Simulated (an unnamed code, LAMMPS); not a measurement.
**Glassy B2O3 (85 atoms) in motion**

Wanted: a short trajectory of glassy B2O3 (85 atoms) with its pair distributions.

Method: Kohn-Sham DFT, PBE, PAW (set soft_2), plane waves, in the unnamed code.

Measured values to set the calculation against. In-situ synchrotron X-ray diffraction of B2O3 glass under compression gave the average B-O distance from the total correlation function, which stays virtually unchanged from ambient pressure up to 5 GPa (“Nature of Structural Transformations in the B2O3 Glass under High   Pressure”, 2008, arxiv:0805.1828): nearest B–O distance 1.35 Å.

### 1. The structure

The cell holds 85 atoms: 34 B and 51 O. Its edges and angles: a = 10.297 Å, b = 10.297 Å, c = 10.297 Å, α = 90.0°, β = 90.0°, γ = 90.0°. 85 atoms (34 B, 51 O) placed at random at 1.8 g/cm³, melted at 3000 K for 20 ps at fixed volume with the Buckingham and Coulomb pair potential of Guillot and Sator (Geochim. Cosmochim. Acta 71, 1249 (2007)) with the boron terms of Wang et al. (J. Non-Cryst. Solids 498, 294 (2018)). Quenched from 3000 K to 300 K at 10 K/ps and fixed volume, held 5 ps.

Before any run, some limits are plain. The quench rate of 10 K/ps is many orders above laboratory rates, so the cell is likely richer in defects and strain than a real sample. The starting topology of bonds comes from the classical model. Sampling is at Γ alone, for a cell whose shortest periodic width is 10 Å.

### 2. How the cell was made

A classical potential makes the cell.

This step: classical MD, Buckingham and Coulomb pair potential of Guillot and Sator (Geochim. Cosmochim. Acta 71, 1249 (2007)) with the boron terms of Wang et al. (J. Non-Cryst. Solids 498, 294 (2018)) (LAMMPS 22 Jul 2025 - Update 4).

in.lmp reads:

```
# melt-quench of B34O51
units metal
atom_style charge
boundary p p p
region box block 0 10.2971 0 10.2971 0 10.2971
create_box 2 box
mass 1 10.8100   # B
mass 2 15.9990   # O
create_atoms 1 random 34 137984 NULL overlap 1.5 maxtry 2000
create_atoms 2 random 51 137991 NULL overlap 1.5 maxtry 2000
pair_style buck/coul/long 9.0
pair_coeff * * 0.0 1.0 0.0
pair_coeff 1 2 206941.81 0.124 35.0018   # B-O
pair_coeff 2 2 9022.79 0.265 85.0921   # O-O
pair_coeff 1 1 484.40 0.35 0.0   # B-B
set type 1 charge 1.4175
set type 2 charge -0.945
kspace_style pppm 1.0e-4
neigh_modify delay 0 every 1 check yes
thermo_style custom step time temp pe press density
thermo_modify norm yes
timestep 0.001
thermo 100
min_style cg
minimize 1e-4 1e-4 200 2000
reset_timestep 0
velocity all create 3000 137985 mom yes dist gaussian
fix lim all nve/limit 0.05
fix lan all langevin 3000 3000 0.1 137986 zero yes
thermo 500
run 1000 post no
unfix lim
unfix lan
thermo 3333
fix md all nvt temp 3000 3000 0.1
run 20000 post no
unfix md
thermo 27000
fix md all nvt temp 3000 300 0.1
run 270000 post no
unfix md
thermo 2500
fix md all nvt temp 300 300 0.1
run 5000 post no
unfix md
write_dump all custom glass.dump id type xs ys zs modify sort id
```

Launch:

```bash
$ lmp -in in.lmp -log none -nocite
```

Numbers of over 12 decimals in the logs are rounded to 6 here.

Output:

```text
LAMMPS (22 Jul 2025 - Update 4)
Created orthogonal box = (0 0 0) to (10.2971 10.2971 10.2971)
Created 34 atoms
Created 51 atoms
PPPM initialization ...
  G vector (1/distance) = 0.33058029
  grid = 9 9 9
  estimated relative force accuracy = 5.0417077e-05
   Step          Time           Temp          PotEng         Press         Density
         0   0              0              0.45516696     1106374.6      1.7999834
        79   0.079          0             -11.464372     -40717.696      1.7999834
Minimization stats:
  Stopping criterion = energy tolerance
  Energy initial, next-to-last, final =
[... 16 lines left out ...]
[... 1 line left out ...]
   Step          Time           Temp          PotEng         Press         Density
[... 12 lines left out ...]
   Step          Time           Temp          PotEng         Press         Density
    291000   291            314.4676      -11.843022     -22306.831      1.7999834
    292500   292.5          283.75485     -11.842695      7495.3291      1.7999834
    295000   295            303.95147     -11.842578     -17810.067      1.7999834
    296000   296            295.33793     -11.843095     -6861.8036      1.7999834
```

### 3. Single point at the start

A single point comes first, to see the forces before anything moves.

input.yaml reads:

```yaml
crystal:
  lattice:
    - [10.2971, 0.0, 0.0]
    - [0.0, 10.2971, 0.0]
    - [0.0, 0.0, 10.2971]
  atoms:
    - { symbol: B, position: [0.79601, 0.58666, 0.85421] }
    - { symbol: B, position: [0.26977, 0.79406, 0.38595] }
    - { symbol: B, position: [0.25168, 0.9168, 0.89472] }
    - { symbol: B, position: [0.03225, 0.86432, 0.76776] }
    - { symbol: B, position: [0.90635, 0.75321, 0.56053] }
    - { symbol: B, position: [0.42521, 0.9606, 0.51684] }
    - { symbol: B, position: [0.71257, 0.32957, 0.52085] }
    - { symbol: B, position: [0.07466, 0.39996, 0.19325] }
    - { symbol: B, position: [0.78262, 0.19308, 0.95537] }
    - { symbol: B, position: [0.90302, 0.58201, 0.29575] }
    - { symbol: B, position: [0.68304, 0.20043, 0.30079] }
    - { symbol: B, position: [0.87291, 0.0979, 0.64] }
    - { symbol: B, position: [0.51702, 0.09023, 0.14273] }
    - { symbol: B, position: [0.50415, 0.57732, 0.48138] }
    - { symbol: B, position: [0.54253, 0.83969, 0.23698] }
    - { symbol: B, position: [0.61027, 0.7794, 0.85877] }
    - { symbol: B, position: [0.44818, 0.68441, 0.04614] }
    - { symbol: B, position: [0.23298, 0.14048, 0.51723] }
    - { symbol: B, position: [0.22366, 0.53893, 0.02224] }
    - { symbol: B, position: [0.26174, 0.60973, 0.56332] }
    - { symbol: B, position: [0.61992, 0.22946, 0.7456] }
    - { symbol: B, position: [0.1348, 0.49443, 0.77104] }
    - { symbol: B, position: [0.66834, 0.77498, 0.46561] }
    - { symbol: B, position: [0.87574, 0.51816, 0.60983] }
    - { symbol: B, position: [0.63751, 0.96545, 0.67498] }
    - { symbol: B, position: [0.44416, 0.09458, 0.88747] }
    - { symbol: B, position: [0.65505, 0.49924, 0.2846] }
    - { symbol: B, position: [0.86266, 0.03275, 0.38438] }
    - { symbol: B, position: [0.75099, 0.42239, 0.05907] }
    - { symbol: B, position: [0.21137, 0.91937, 0.15722] }
    - { symbol: B, position: [0.0726, 0.24144, 0.69625] }
    - { symbol: B, position: [0.14747, 0.15747, 0.26028] }
    - { symbol: B, position: [0.87984, 0.9486, 0.97721] }
    - { symbol: B, position: [0.9209, 0.8379, 0.22321] }
    - { symbol: O, position: [0.16163, 0.87455, 0.80054] }
    - { symbol: O, position: [0.80002, 0.29453, 0.04727] }
    - { symbol: O, position: [0.2194, 0.69957, 0.46323] }
    - { symbol: O, position: [0.82471, 0.06906, 0.97978] }
    - { symbol: O, position: [0.51172, 0.16902, 0.79496] }
    - { symbol: O, position: [0.63629, 0.2783, 0.61789] }
    - { symbol: O, position: [0.78138, 0.51288, 0.96718] }
    - { symbol: O, position: [0.48219, 0.10614, 0.01852] }
    - { symbol: O, position: [0.98775, 0.82463, 0.64283] }
    - { symbol: O, position: [0.34577, 0.06686, 0.54457] }
    - { symbol: O, position: [0.93991, 0.8951, 0.86314] }
    - { symbol: O, position: [0.50406, 0.96583, 0.19635] }
    - { symbol: O, position: [0.71463, 0.23764, 0.84807] }
    - { symbol: O, position: [0.34381, 0.59794, 0.03454] }
    - { symbol: O, position: [0.50935, 0.74402, 0.93856] }
    - { symbol: O, position: [0.17351, 0.04721, 0.18517] }
    - { symbol: O, position: [0.74704, 0.05041, 0.66885] }
    - { symbol: O, position: [0.71494, 0.69715, 0.84994] }
    - { symbol: O, position: [0.1946, 0.15824, 0.38836] }
    - { symbol: O, position: [0.8584, 0.54166, 0.74563] }
    - { symbol: O, position: [0.94614, 0.70858, 0.25359] }
    - { symbol: O, position: [0.08483, 0.36866, 0.74807] }
    - { symbol: O, position: [0.81497, 0.41109, 0.5608] }
    - { symbol: O, position: [0.16828, 0.47104, 0.12575] }
    - { symbol: O, position: [0.76994, 0.09638, 0.31071] }
    - { symbol: O, position: [0.96041, 0.16666, 0.71317] }
    - { symbol: O, position: [0.89532, 0.08294, 0.50394] }
    - { symbol: O, position: [0.4906, 0.73624, 0.1663] }
    - { symbol: O, position: [0.08702, 0.2657, 0.2078] }
    - { symbol: O, position: [0.1748, 0.19668, 0.62438] }
    - { symbol: O, position: [0.6895, 0.29807, 0.39227] }
    - { symbol: O, position: [0.55227, 0.94897, 0.57175] }
    - { symbol: O, position: [0.16498, 0.53877, 0.89643] }
    - { symbol: O, position: [0.33925, 0.0158, 0.86203] }
    - { symbol: O, position: [0.21846, 0.83092, 0.26234] }
    - { symbol: O, position: [0.78448, 0.80149, 0.52367] }
    - { symbol: O, position: [0.66179, 0.4513, 0.15739] }
    - { symbol: O, position: [0.37747, 0.86074, 0.43664] }
    - { symbol: O, position: [0.76932, 0.56179, 0.31545] }
    - { symbol: O, position: [0.58972, 0.67717, 0.52175] }
    - { symbol: O, position: [0.55116, 0.50915, 0.37532] }
    - { symbol: O, position: [0.97902, 0.46976, 0.26167] }
    - { symbol: O, position: [0.92254, 0.62154, 0.53906] }
    - { symbol: O, position: [0.38857, 0.56194, 0.54963] }
    - { symbol: O, position: [0.89043, 0.87792, 0.09622] }
    - { symbol: O, position: [0.63454, 0.81597, 0.33759] }
    - { symbol: O, position: [0.5787, 0.18397, 0.21389] }
    - { symbol: O, position: [0.92937, 0.93458, 0.31299] }
    - { symbol: O, position: [0.23326, 0.88219, 0.02652] }
    - { symbol: O, position: [0.60463, 0.89241, 0.7823] }
    - { symbol: O, position: [0.17807, 0.56705, 0.66201] }
kpoints:
  mp_grid: { grid: [1, 1, 1] }
hamiltonian:
  xc: pbe
scf:
  occupations: { method: fixed }
output:
  forces: true
```

Launch:

```bash
$ dft run input.yaml --threads 4 --pin off --max-ram 8192MiB --backend cpu --events-out ev --progress --plain --runs-dir out
```

Output:

```text
Engine: dft, aarch64-unknown-linux-gnu
Pseudopotentials: kind: paw
Pseudopotential: B, paw, valence charge 3, recommended cutoff 420 eV (normal), B.paw
Pseudopotential: O, paw, valence charge 6, recommended cutoff 420 eV (normal), O.paw
Functional definition: PBE
  parameter kappa = 0.804
  parameter beta = 0.066725
  exchange = pbe_x(kappa = kappa, mu = beta*pi^2/3)
  correlation = pbe_c(beta = beta)
Crystal: 85 atoms, lattice volume = 1091.804 Å³
Basis set: ecut = 420 eV, 21367 PW (Γ), exchange–correlation on 144×144×144 points (8 copies of the dense FFT grid, shifted against one another)
Bands: 289, of which v1, the nominal top of the filled ones, is band 204 counted from 1 (203 counted from 0)
Symmetry: 1 space group operations
Space group: P1 (ITA 1), of the structure as read, at distance tolerance 1.0e-4 Å
k-points: 1
Non-local potential: B, projectors of the file, l = 0: 2, l = 1: 2, l = 2: 1
Non-local potential: O, projectors of the file, l = 0: 2, l = 1: 2, l = 2: 1
PAW form: soft (Blöchl's): semilocal exchange-correlation on the pseudo side does not see the compensation charge
PAW one-centre angular grid: B, 110 points (default); XC on 64 Gauss nodes
PAW one-centre angular grid: O, 110 points (default); XC on 64 Gauss nodes
Initial density: superposition of atomic densities (neutral atoms: chi_scale 0, normalization atom), corrected by the library's trained network
Initial wavefunctions: pseudopotential atomic-orbital guess
Functional: x = pbe(κ = 0.804, μ = 0.219515), c = pbe(β = 0.066725)
SCF iter   1: F=—  HF=-34301.482651 eV  |F-HF|=—  |Δ(HF+E_count)|=         —  Δρ=4.04e-3  dr2=1.43e-1  ethr=1.77e-3  ⟨swp⟩=6.0  Hψ=929  notcnv=0  defer=82
preconditioner: auto → Resta (q_TF=auto, 2.315 Å⁻¹)  ε∞=2.9  [insulator: Δε(μ)=4.722 eV  Ē_g=16.548 eV  n_scr=250 (ndim 8)  ℏωp=22.7 eV  f_vac=0.239  ε∞_Penn≈2.9]
SCF iter   2: F=—  HF=-34301.480379 eV  |F-HF|=—  |Δ(HF+E_count)|=   2.27e-3  Δρ=1.82e-3  dr2=2.10e-2  ethr=3.51e-5  ⟨swp⟩=3.0  Hψ=452  notcnv=0  defer=83
SCF iter   3: F=—  HF=-34301.487020 eV  |F-HF|=—  |Δ(HF+E_count)|=   6.64e-3  Δρ=7.17e-4  dr2=5.23e-3  ethr=5.15e-6  ⟨swp⟩=3.0  Hψ=367  notcnv=0  defer=58
automatic band count: iteration 3 solves 264 bands in place of 289: the levels show a gap, and the empty bands left out lie too high to hold charge; the band table lists the bands solved (type scf.n_extra_bands for more)
SCF iter   4: F=—  HF=-34301.487952 eV  |F-HF|=—  |Δ(HF+E_count)|=   9.31e-4  Δρ=1.87e-4  dr2=3.78e-4  ethr=1.28e-6  ⟨swp⟩=2.0  Hψ=343  notcnv=0  defer=58
SCF iter   5: F=—  HF=-34301.487975 eV  |F-HF|=—  |Δ(HF+E_count)|=   2.36e-5  Δρ=8.65e-5  dr2=7.17e-5  ethr=9.26e-8  ⟨swp⟩=2.0  Hψ=382  notcnv=0  defer=58
SCF iter   6: F=—  HF=-34301.489583 eV  |F-HF|=—  |Δ(HF+E_count)|=   1.61e-3  Δρ=2.20e-5  dr2=5.97e-6  ethr=1.76e-8  ⟨swp⟩=2.0  Hψ=417  notcnv=0  defer=58
SCF iter   7: F=—  HF=-34301.489584 eV  |F-HF|=—  |Δ(HF+E_count)|=   5.52e-7  Δρ=1.20e-5  dr2=1.35e-6  ethr=1.46e-9  ⟨swp⟩=2.0  Hψ=412  notcnv=0  defer=58
SCF iter   8: F=—  HF=-34301.489584 eV  |F-HF|=—  |Δ(HF+E_count)|=   3.69e-7  Δρ=3.58e-6  dr2=1.37e-7  ethr=3.32e-10  ⟨swp⟩=2.0  Hψ=412  notcnv=0  defer=58
SCF iter   9: F=-34301.489584 eV  HF=-34301.489584 eV  |F-HF|=9.66e-9  |Δ(HF+E_count)|=   3.73e-8  Δρ=1.04e-6  dr2=1.41e-8  ethr=2.45e-11  ⟨swp⟩=4.0  Hψ=748  notcnv=0
SCF 1 converged in 9 iterations: F = -34301.489584 eV  dr2 = 1.41e-8
  greatest PAW one-centre occupation: 0.860 electrons in one spin orbital (limit 2), on the O atom at site 76 (counted from 0), in its partial waves of l = 0
SCF converged after 9 iterations
Free energy (F): -34301.489584 eV
Harris-Foulkes:  -34301.489584 eV  (|F-HF|=9.66e-9)
Internal energy: -34301.489584 eV  (E = F + TS)
E sigma→0 (E₀):  -34301.489584 eV
Fermi energy:    0.650614 eV
--- Per-component energies (eV) ---
  E_band       = -2914.904048
  E_kinetic    = 10543.518444
  E_local      = -33567.225969  (includes V_loc(G=0)·N_el)
  E_nonlocal   = 2842.971584
  E_hartree    = 12608.878959
  E_xc         = -4772.022973
  E_vxc        = -5986.420622  (∫ρ·V_xc dr)
  E_paw        = -10779.878438  (= ΣΔE_a)
  E_vpaw       = -1965.637229  (= ΣTr[D̂ρ^β])
  E_aug_tail   = 0.130805  (compensation charges beyond the density's cutoff)
  E_ewald      = -11177.861996
  E_smearing   = -0.000000  (= −TS)
  E_closure    = 0.000000  (closes the sum)
  Σ components = -34301.489584   (vs F -34301.489584, Δ=0.00e0)
--- Forces (eV/Å), atoms counted from 1 ---
  atom   1  B     -2.36289337    -0.35789215     0.33459665
  atom   2  B      0.21182295     1.57744931    -0.68722890
  atom   3  B     -1.24782079     1.59209158     1.21633564
  atom   4  B     -1.13582862    -0.15434515     0.69164414
  atom   5  B     -1.24734457     0.41878528     2.03813930
  atom   6  B     -0.71736847     0.01203680     0.05140107
  atom   7  B      0.88801780     0.08909195     0.82210383
  atom   8  B      0.19675861     1.06862623     1.02558989
  atom   9  B     -0.80058697     1.90802917    -0.14509498
  atom  10  B     -0.53398857     0.01118454    -3.08214229
  atom  11  B     -0.55400345    -2.48653510     0.51180731
  atom  12  B     -1.21273968    -0.85802878    -2.69203108
  atom  13  B      1.33975901    -1.82243942     0.94852775
  atom  14  B      1.48653147     2.00648988    -0.59797148
[...]
atom  84  O      0.39922560    -0.40260530     1.01664245
  atom  85  O      0.39970379     0.22973136    -0.41391987
  max |Σ_I F_I| component: 3.24e-5 eV/Å
```

The job ended after 6.6 s (4 threads of Arm Neoverse V2, shared host; peak memory 1.1 GiB).

The column dr2 measures how far the density is from self-consistency, as an energy; F and HF (Harris–Foulkes) agree once it is small.

Numbers from this run:

| Property | Result |
| --- | --- |
| free energy | -34301.4896 eV |
| free energy per atom | -403.5469 eV/atom |
| SCF cycles | 9 |
| r.m.s. force component | 0.8924 eV/Å |
| longest force | 3.481 eV/Å |
| Fermi energy | 0.6506 eV |

The r.m.s. force component of 0.89 eV/Å sets the starting point.

Length of the force by element:

```
element  coordination  atoms  mean length of the force (eV/Å)  spread  least  most
      B           all     34                             1.78   0.784  0.613  3.48
      O           all     51                             1.07   0.572  0.262  2.73
```

(Continued in part 2 of 3.)

[Logs are printed without paths, hosts, clocks, repeated set-up lines and the standing remarks that a program may print on its own settings, such as how far it seeks lower states.]

[Hosts, paths, dates, database ids (printed as entryN), source tags and the programs' standing remarks are cut or masked in the printed files.]
